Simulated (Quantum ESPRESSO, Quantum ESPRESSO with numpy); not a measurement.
# Band extrema and thermoelectric coefficients of BP, part 5 of 5

Wanted: the gap, valleys, effective masses and constant-relaxation-time transport of BP.

Quantum ESPRESSO 7.5; DFT LDA, scalar-relativistic, plane waves, GBRV ultrasoft pseudopotentials.

So far. Step 3 (Ground state): At this level the gap is 1.19 eV on the k-mesh of the self-consistent run, which can miss the band edges. Step 5 (Bands along a path): On this path the gap is indirect, 1.20 eV, with the valence top at Γ and the conduction bottom between Γ and X. The least direct gap is 3.37 eV.

## Step 8: Effective masses

The curvature is taken from levels at small steps around each extremum, in 13 directions and at two step lengths.

The input, bands.in:

```
 &control
  verbosity = 'high'
    calculation='bands',
    prefix='x',
    outdir='./tmp',
    pseudo_dir='./pseudo',
 /
 &system
  nbnd = 12
    ibrav=0,
    nat=2,
    ntyp=2,
    ecutwfc=40.0,
    ecutrho=240.0,
    occupations='fixed',
 /
 &electrons
  diago_full_acc = .true.
  diago_thr_init = 1.0d-9
    conv_thr=1.0d-12,
    mixing_beta=0.7,
    electron_maxstep=100,
 /
ATOMIC_SPECIES
 B      10.8100  B.upf
 P      30.9738  P.upf
CELL_PARAMETERS angstrom
     0.000000000    2.269000000    2.269000000
     2.269000000    0.000000000    2.269000000
     2.269000000    2.269000000    0.000000000
ATOMIC_POSITIONS crystal
 B      0.000000000   0.000000000   0.000000000
 P      0.250000000   0.250000000   0.250000000
K_POINTS crystal
 106
   0.000000000  0.412558496  0.412558496 1
   0.000000000  0.427003399  0.427003399 1
   0.014444903  0.412558496  0.427003399 1
   0.014444903  0.427003399  0.412558496 1
   0.010214089  0.422772585  0.432986673 1
  -0.010214089  0.422772585  0.412558496 1
   0.010214089  0.432986673  0.422772585 1
  -0.010214089  0.412558496  0.422772585 1
      [... 98 more points cut here ...]
```

Command:

```console
> OMP_NUM_THREADS=1 mpirun -n 4 pw.x -nk 4 -in bands.in > bands.out
```

The log of the run:

```text
[banner, memory and clock lines left out]
Program PWSCF v.7.5

     Atomic positions and unit cell read from directory:
     ./tmp/x.save/

     Message from routine setup:
     using ibrav=0 with symmetry is DISCOURAGED, use correct ibrav instead

     G-vector sticks info

     bravais-lattice index     =            0
     lattice parameter (alat)  =       6.0638  a.u.
     unit-cell volume          =     157.6631 (a.u.)^3
     number of atoms/cell      =            2
     number of atomic types    =            2
     number of electrons       =         8.00
     number of Kohn-Sham states=           12
     kinetic-energy cutoff     =      40.0000  Ry
     charge density cutoff     =     240.0000  Ry
     Exchange-correlation=  SLA  PZ   NOGX NOGC
                           (   1   1   0   0   0   0   0)

     celldm(1)=   6.063849  celldm(2)=   0.000000  celldm(3)=   0.000000
     celldm(4)=   0.000000  celldm(5)=   0.000000  celldm(6)=   0.000000

     crystal axes: (cart. coord. in units of alat)
               a(1) = (   0.000000   0.707107   0.707107 )
               a(2) = (   0.707107   0.000000   0.707107 )
               a(3) = (   0.707107   0.707107   0.000000 )

     reciprocal axes: (cart. coord. in units 2 pi/alat)
               b(1) = ( -0.707107  0.707107  0.707107 )
               b(2) = (  0.707107 -0.707107  0.707107 )
               b(3) = (  0.707107  0.707107 -0.707107 )

     PseudoPot. # 1 for B  read from file:
     ./pseudo/B.upf
     Pseudo is Ultrasoft + core correction, Zval =  3.0
     Using radial grid of  781 points,  4 beta functions with:
                l(1) =   0
                l(2) =   0
                l(3) =   1
                l(4) =   1
     Q(r) pseudized with  8 coefficients,  rinner =    1.100   1.100   1.100

     PseudoPot. # 2 for P  read from file:
     ./pseudo/P.upf
     Pseudo is Ultrasoft + core correction, Zval =  5.0
     Using radial grid of  903 points,  6 beta functions with:
                l(1) =   0
                l(2) =   0
                l(3) =   1
                l(4) =   1
                l(5) =   2
                l(6) =   2
     Q(r) pseudized with  8 coefficients,  rinner =    1.300   1.300   1.300
                                                       1.300   1.300

     atomic species   valence    mass     pseudopotential
     B                 3.00    10.81000     B ( 1.00)
     P                 5.00    30.97380     P ( 1.00)

     24 Sym. Ops. (no inversion) found

   Cartesian axes

     site n.     atom                  positions (alat units)
         1        B      tau(   1) = (   0.0000000   0.0000000   0.0000000  )
         2        P      tau(   2) = (   0.3535534   0.3535534   0.3535534  )

   Crystallographic axes

     site n.     atom                  positions (cryst. coord.)
         1        B      tau(   1) = (  0.0000000  0.0000000  0.0000000  )
         2        P      tau(   2) = (  0.2500000  0.2500000  0.2500000  )

     number of k points=   106
                       cart. coord. in units 2pi/alat
        k(    1) = (   0.5834458  -0.0000000   0.0000000), wk =   0.0188679
        k(    2) = (   0.6038740   0.0000000  -0.0000000), wk =   0.0188679
        k(    3) = (   0.5834458   0.0204282  -0.0000000), wk =   0.0188679
        k(    4) = (   0.5834458  -0.0000000   0.0204282), wk =   0.0188679
        k(    5) = (   0.5978907   0.0144449   0.0000000), wk =   0.0188679
        k(    6) = (   0.5978907  -0.0144449   0.0000000), wk =   0.0188679
        [...]

                       cryst. coord.
        k(    1) = (   0.0000000   0.4125585   0.4125585), wk =   0.0188679
        k(    2) = (   0.0000000   0.4270034   0.4270034), wk =   0.0188679
        k(    3) = (   0.0144449   0.4125585   0.4270034), wk =   0.0188679
        k(    4) = (   0.0144449   0.4270034   0.4125585), wk =   0.0188679
        k(    5) = (   0.0102141   0.4227726   0.4329867), wk =   0.0188679
        k(    6) = (  -0.0102141   0.4227726   0.4125585), wk =   0.0188679
        [...]

     Dense  grid:     9841 G-vectors     FFT dimensions: (  30,  30,  30)

     Smooth grid:     5329 G-vectors     FFT dimensions: (  25,  25,  25)

     Dynamical RAM for                 wfc:       0.12 MB

     Dynamical RAM for     wfc (w. buffer):       0.12 MB

     Dynamical RAM for           str. fact:       0.30 MB

     Dynamical RAM for           local pot:       0.00 MB

     Dynamical RAM for          nlocal pot:       0.27 MB

     Dynamical RAM for                qrad:       2.49 MB

     Dynamical RAM for          rho,v,vnew:       1.07 MB

     Dynamical RAM for           G-vectors:       0.60 MB

     Dynamical RAM for          h,s,v(r/c):       0.03 MB

     Dynamical RAM for          <psi|beta>:       0.00 MB

     Dynamical RAM for                 psi:       0.25 MB

     Dynamical RAM for                hpsi:       0.25 MB

     Dynamical RAM for                spsi:       0.25 MB

     Dynamical RAM for      wfcinit/wfcrot:       0.25 MB

     Dynamical RAM for           addusdens:       7.13 MB

     The potential is recalculated from file :
     ./tmp/x.save/charge-density

     Starting wfcs are    8 randomized atomic wfcs +    4 random wfcs

     Band Structure Calculation
     Davidson diagonalization with overlap

     Computing kpt #:     1  of    27 on this pool

     Computing kpt #:     2  of    27 on this pool

     Computing kpt #:     3  of    27 on this pool

     Computing kpt #:     4  of    27 on this pool

     Computing kpt #:     5  of    27 on this pool

     Computing kpt #:     6  of    27 on this pool

     Computing kpt #:     7  of    27 on this pool

     Computing kpt #:     8  of    27 on this pool

     Computing kpt #:     9  of    27 on this pool

     Computing kpt #:    10  of    27 on this pool

     Computing kpt #:    11  of    27 on this pool

     Computing kpt #:    12  of    27 on this pool

     Computing kpt #:    13  of    27 on this pool

     Computing kpt #:    14  of    27 on this pool

     Computing kpt #:    15  of    27 on this pool

     Computing kpt #:    16  of    27 on this pool

[...]
Computing kpt #:    20  of    27 on this pool

     Computing kpt #:    21  of    27 on this pool

     Computing kpt #:    22  of    27 on this pool

     Computing kpt #:    23  of    27 on this pool

     Computing kpt #:    24  of    27 on this pool

     Computing kpt #:    25  of    27 on this pool

     Computing kpt #:    26  of    27 on this pool

     Computing kpt #:    27  of    27 on this pool

     ethr =  1.00E-09,  avg # of iterations = 74.3

     End of band structure calculation

          k = 0.5834-0.0000 0.0000 (   676 PWs)   bands (ev):

    -2.5566   1.7264   5.0788   5.0788  10.1950  11.1450  20.0962  20.0962
    23.5489  24.8253  27.0190  27.6934

          k = 0.6039 0.0000-0.0000 (   676 PWs)   bands (ev):

    -2.3266   1.4352   5.0265   5.0265  10.2000  10.9979  20.3329  20.3329
    23.6804  25.0003  27.1270  27.4485

          k = 0.5834 0.0204-0.0000 (   675 PWs)   bands (ev):

    -2.5531   1.7263   5.0613   5.0691  10.2221  11.1690  20.0538  20.0958
    23.5368  24.8166  26.9234  27.7184

          k = 0.5834-0.0000 0.0204 (   675 PWs)   bands (ev):

    -2.5531   1.7263   5.0613   5.0691  10.2221  11.1690  20.0538  20.0958
    23.5368  24.8166  26.9234  27.7184

     [... levels at further points cut ...]
          k = 0.0088-0.0088-0.0088 (   645 PWs)   bands (ev):

    -6.3838   8.9877   9.0082   9.0082  12.3946  12.3946  12.3991  16.3798
    20.2857  21.0445  21.0445  24.5334

     XML data file, pseudopotentials, collected wavefunctions
```

It took 5.9 s on 4 MPI ranks of Arm Neoverse V2, shared host; peak memory 0.09 GiB.

This step gave:

```
gap                             : 1.181 eV
least direct gap at the extrema : 3.374 eV
```

Principal masses from central differences at 0.008 and 0.03 1/Å; none where several bands meet, where no mass tensor could be fitted or where the gap at the point is too small for a parabola; 0.04 and 0.08 1/Å away from Γ, extrapolated to zero step, since the plane-wave count jumps with k. Band extrema:

```
      band     point  k1      k2      k3  valleys in the zone  degeneracy  E - E_VBM (eV)  direct gap there (eV)  m1 (m_e)  m2 (m_e)  m3 (m_e)  DOS mass of one valley (m_e)  conductivity mass (m_e)  non-parabolicity (1/eV)
conduction  Γ-X 0.83   0  0.4126  0.4126                    6           1           1.181                  5.116     0.224     0.224      1.22                         0.395                    0.308                        -
   valence         Γ   0       0       0                    1           3               0                  3.374         -         -         -                             -                        -                        -
```

Cartesian directions of the cell. Directional masses, by row:

```
      band     point  branch from the edge  offset from the edge (eV)  m along 100 (m_e)  m along 010 (m_e)  m along 001 (m_e)  m along 110 (m_e)  m along 101 (m_e)  m along 011 (m_e)  m along 111 (m_e)
conduction  Γ-X 0.83                     1                          0               1.22              0.224              0.224              0.379              0.379              0.224              0.308
   valence         Γ                     1                          0              0.345              0.345              0.345               2.52               2.52               2.52               0.64
   valence         Γ                     2                          0              0.256              0.256              0.256              0.256              0.256              0.256               0.64
   valence         Γ                     3                          0              0.256              0.256              0.256              0.156              0.156              0.156              0.132
```

The band alignment (eV, zero at the valence-band maximum):

|  | energy (eV) |
| --- | --- |
| conduction Γ-X 0.83 | 1.18 |
| valence Γ | 0.00 |
| valence Γ | 0.00 |
| valence Γ | 0.00 |

The refined gap is 1.181 eV, 4 meV under the value on the ground-state mesh, which misses an extremum. The valence top is threefold here, which spin–orbit coupling would split.

## Step 9: Boltzmann transport at constant relaxation time

Boltzmann transport with one relaxation time: doping only moves the chemical potential, and τ drops out of the Seebeck and Hall coefficients.

This step: DFT LDA, scalar-relativistic, plane waves, GBRV ultrasoft pseudopotentials (Quantum ESPRESSO with numpy post-processing).

This step gave:

```yaml
hole_density_of_states_mass_at_300_k: 0.998 m_e, all valleys
electron_density_of_states_mass_at_300_k: 1.31 m_e, all valleys; rough where light
gap_used: 1.181 eV
```

Rigid bands, constant relaxation time; rows that the mesh does not resolve are left out; x, y and z agree. Transport, by row, the first 40 of 48 rows:

```csv
T (K),"doping (cm^-3, + holes)",mu - E_VBM (eV),S x (uV/K),sigma/tau x (1/(Ω m s)),kappa_e/tau x (W/(m K s)),S² sigma/tau x (W/(m K² s)),"R_H, B along z (cm³/C)",Lorenz number (1e-8 V²/K²),conductivity mass (m_e),minority/majority carriers,mean S with tau ~ 1/DOS (uV/K)
300,-1.00e21,1.425,-42.4,6.74e19,4.82e14,1.21e11,-0.00436,2.38,0.418,2.90e-26,-22.2
300,-3.00e20,1.294,-85.9,2.34e19,1.52e14,1.73e11,-0.0171,2.16,0.361,1.50e-23,-52.6
300,-1.00e20,1.228,-151.1,8.31e18,4.96e13,1.90e11,-0.0529,1.99,0.339,5.80e-22,-108.4
300,-3.00e19,1.183,-241.5,2.55e18,1.44e13,1.49e11,-0.178,1.89,0.331,1.10e-20,-193.5
300,-1.00e19,1.15,-331.9,8.57e17,4.76e12,9.44e10,-0.534,1.85,0.329,1.20e-19,-281.7
300,-3.00e18,1.117,-434.1,2.58e17,1.42e12,4.86e10,-1.78,1.84,0.328,1.40e-18,-383.1
300,-1.00e18,1.088,-528.3,8.60e16,4.73e11,2.40e10,-5.35,1.83,0.328,1.30e-17,-477.1
300,-1.00e17,1.028,-726.5,8.60e15,4.72e10,4.54e9,-53.5,1.83,0.328,1.30e-15,-675.2
300,1.00e17,0.1427,724.3,8.23e15,5.19e10,4.32e9,60.7,2.1,0.343,1.30e-15,629.7
300,1.00e18,0.0829,526.3,8.23e16,5.18e11,2.28e10,6.06,2.1,0.342,1.30e-17,431.9
300,3.00e18,0.0539,432.6,2.47e17,1.55e12,4.63e10,2.02,2.09,0.342,1.40e-18,338.6
300,1.00e19,0.0207,332.2,8.27e17,5.12e12,9.12e10,0.601,2.07,0.341,1.20e-19,239.9
300,3.00e19,-0.0129,245.6,2.48e18,1.49e13,1.50e11,0.197,2,0.34,1.10e-20,160.8
300,1.00e20,-0.0582,158.5,8.16e18,4.67e13,2.05e11,0.057,1.91,0.345,5.60e-22,107.1
300,3.00e20,-0.1222,84.4,2.35e19,1.45e14,1.67e11,0.0174,2.05,0.36,1.60e-23,67.9
300,1.00e21,-0.2743,36.4,7.06e19,5.04e14,9.35e10,0.00453,2.38,0.399,1.30e-26,18.6
600,-1.00e21,1.415,-85.1,6.68e19,9.16e14,4.84e11,-0.00421,2.28,0.422,1.20e-13,-49.7
600,-3.00e20,1.272,-151.4,2.22e19,2.68e14,5.09e11,-0.0164,2.02,0.381,6.20e-12,-106.1
600,-1.00e20,1.189,-232.4,7.72e18,8.77e13,4.17e11,-0.0509,1.89,0.365,9.40e-11,-181.7
600,-3.00e19,1.117,-330.8,2.36e18,2.60e13,2.58e11,-0.171,1.84,0.359,1.30e-9,-277.9
600,-1.00e19,1.057,-423.9,7.89e17,8.65e12,1.42e11,-0.516,1.83,0.357,1.20e-8,-370.2
600,-3.00e18,0.9937,-527.1,2.37e17,2.59e12,6.59e10,-1.72,1.82,0.356,1.40e-7,-473.2
600,-1.00e18,0.9366,-621.6,7.91e16,8.64e11,3.06e10,-5.16,1.82,0.356,1.20e-6,-567.6
600,-1.00e17,0.8174,-819.6,7.92e15,8.98e10,5.32e9,-51.6,1.89,0.356,1.20e-4,-765.6
600,1.00e17,0.3521,817.5,7.90e15,8.48e10,5.28e9,54.8,1.79,0.357,1.20e-4,754.4
600,1.00e18,0.2329,619.4,7.90e16,8.14e11,3.03e10,5.48,1.72,0.357,1.20e-6,556.5
600,3.00e18,0.1758,524.9,2.37e17,2.44e12,6.53e10,1.83,1.72,0.357,1.40e-7,462.4
600,1.00e19,0.1124,421.7,7.89e17,8.13e12,1.40e11,0.546,1.72,0.357,1.20e-8,360.6
600,3.00e19,0.0525,328.4,2.36e18,2.44e13,2.55e11,0.181,1.72,0.358,1.30e-9,271.2
600,1.00e20,-0.0201,228.7,7.79e18,8.20e13,4.08e11,0.0531,1.75,0.362,9.20e-11,182.7
600,3.00e20,-0.1059,143.3,2.27e19,2.57e14,4.67e11,0.0168,1.89,0.372,5.90e-12,111.4
600,1.00e21,-0.2664,71.6,6.97e19,9.29e14,3.58e11,0.00462,2.22,0.404,7.90e-14,43.3
900,-1.00e21,1.397,-123.4,6.62e19,1.32e15,1.01e12,-0.00405,2.21,0.426,2.70e-9,-78.4
900,-3.00e20,1.237,-201.3,2.12e19,3.87e14,8.60e11,-0.0154,2.02,0.398,7.20e-8,-149
900,-1.00e20,1.131,-287.2,7.28e18,1.27e14,6.01e11,-0.0479,1.94,0.387,8.50e-7,-232
900,-3.00e19,1.03,-387.7,2.21e18,3.80e13,3.32e11,-0.162,1.91,0.383,1.00e-5,-331.3
900,-1.00e19,0.9421,-481.3,7.39e17,1.28e13,1.71e11,-0.486,1.93,0.381,9.70e-5,-424.5
900,-3.00e18,0.848,-582.9,2.22e17,4.47e12,7.55e10,-1.62,2.23,0.381,0.0011,-525.8
900,-1.00e18,0.7632,-661.7,7.54e16,3.28e12,3.30e10,-4.68,4.83,0.377,0.0096,-603
900,-1.00e17,0.6207,-349.9,1.65e16,9.39e12,2.02e9,-9.12,63.2,-,0.38,-267.8
```

Mean of the diagonal. The Seebeck coefficient by p-type doping:

```csv
p-type doping (cm^-3),300 K (μV/K),600 K (μV/K),900 K (μV/K)
1.0e17,724,818,354
1.0e18,526,619,651
3.0e18,433,525,572
1.0e19,332,422,470
3.0e19,246,328,376
1.0e20,158,229,274
3.0e20,84.4,143,186
1.0e21,36.4,71.6,104
```

The density of states has structure finer than the step of the table below, so its rows give means over 0.1 eV, whole bins alone (the curve runs from -1.5 to 2.68 eV). Peaks (eV: height): -1.48: 0.555, -1.26: 0.479, 2.22: 0.507, 2.34: 0.528, 2.50: 0.574, 2.54: 0.61.

The density of states by energy, zero at the valence-band maximum; means over each step:

energy (eV), density of states (states/eV/cell) and a bar:
```
     -1.4      0.504 ###########################
     -1.3      0.446 ########################
     -1.2      0.408 ######################
     -1.1      0.368 ####################
     -1.0      0.334 ##################
     -0.9      0.308 ################
     -0.8      0.271 ##############
     -0.7      0.245 #############
     -0.6      0.219 ############
     -0.5      0.193 ##########
     -0.4      0.169 #########
     -0.3      0.137 #######
     -0.2      0.106 ######
     -0.1      0.084 ####
      0.0      0.010 #
      0.1      0.000 
      0.2      0.000 
      0.3      0.000 
      0.4      0.000 
      0.5      0.000 
      0.6      0.000 
      0.7      0.000 
      0.8      0.000 
      0.9      0.000 
      1.0      0.000 
      1.1      0.000 
      1.2      0.030 ##
      1.3      0.097 #####
      1.4      0.144 ########
      1.5      0.188 ##########
      1.6      0.234 ############
      1.7      0.276 ###############
      1.8      0.311 #################
      1.9      0.345 ##################
      2.0      0.377 ####################
      2.1      0.412 ######################
      2.2      0.446 ########################
      2.3      0.469 #########################
      2.4      0.502 ###########################
      2.5      0.531 ############################
      2.6      0.563 ##############################
```

The hot, lightly doped rows show conduction by both carriers. Its onset is set by the gap, which a semilocal level does not get right.

Settings: bands on 22×22×22 points, 2036 star functions (5 a point), sums on 120×120×120; no shift of the gap.

The thermal density-of-states mass of electrons, 1.3 mₑ, agrees with 1.3 mₑ from the curvature and the valley count.

## Step 10: Summary of results

| Quantity | Value |
| --- | --- |
| gap | 1.181 eV, indirect |
| valence-band maximum | Γ |
| conduction-band minimum | Γ–X at 0.83 |
| electron masses (mₑ) | 0.224, 0.224, 1.22 |
| electron valleys | 6 |
| hole masses along [100], from the top branch down (mₑ) | 0.345, 0.256, 0.256 |
| hole masses along [111], from the top branch down (mₑ) | 0.64, 0.64, 0.132 |
| Seebeck coefficient at 300 K, n-type 1e19 cm⁻³ (x, y, z) | -332, -332, -332 µV/K |
| Seebeck coefficient at 300 K, p-type 1e19 cm⁻³ (x, y, z) | 332, 332, 332 µV/K |

**Reading.** BP has an indirect gap of 1.18 eV at this level, from Γ to Γ–X at 0.83, with conductivity masses of 0.31 mₑ (from the curvature) for electrons and 0.34 mₑ (thermal average) for holes. The conduction valley is strongly anisotropic: its heaviest mass is 5.4 times its lightest. The valence top is 3-fold degenerate, so holes have several branches whose masses depend on direction. At 1e20 cm⁻³ and 300 K the power factor over τ is about equal for electrons and holes. At low doping and high temperature, carriers excited across this gap cut the Seebeck coefficient and raise the Lorenz number. Between 1e17 and 1e18 cm⁻³ the Seebeck coefficient of holes falls by 198 µV/K, the (k/e) ln 10 = 198 µV/K a decade of a non-degenerate gas. Semilocal functionals usually give gaps that are too small, and light masses that are too light along with them. Without spin–orbit coupling the valence top is threefold; the coupling would split off one band and change the heavy-hole masses.

[Launcher and loader lines and one remark on files are left out of these logs.]

[Logs are printed without paths, hosts, clocks, repeated set-up lines and the standing remarks that a program may print on its own settings, such as how far it seeks lower states.]

[Hosts, paths, dates, database ids (printed as entryN), source tags and the programs' standing remarks are cut or masked in the printed files.]
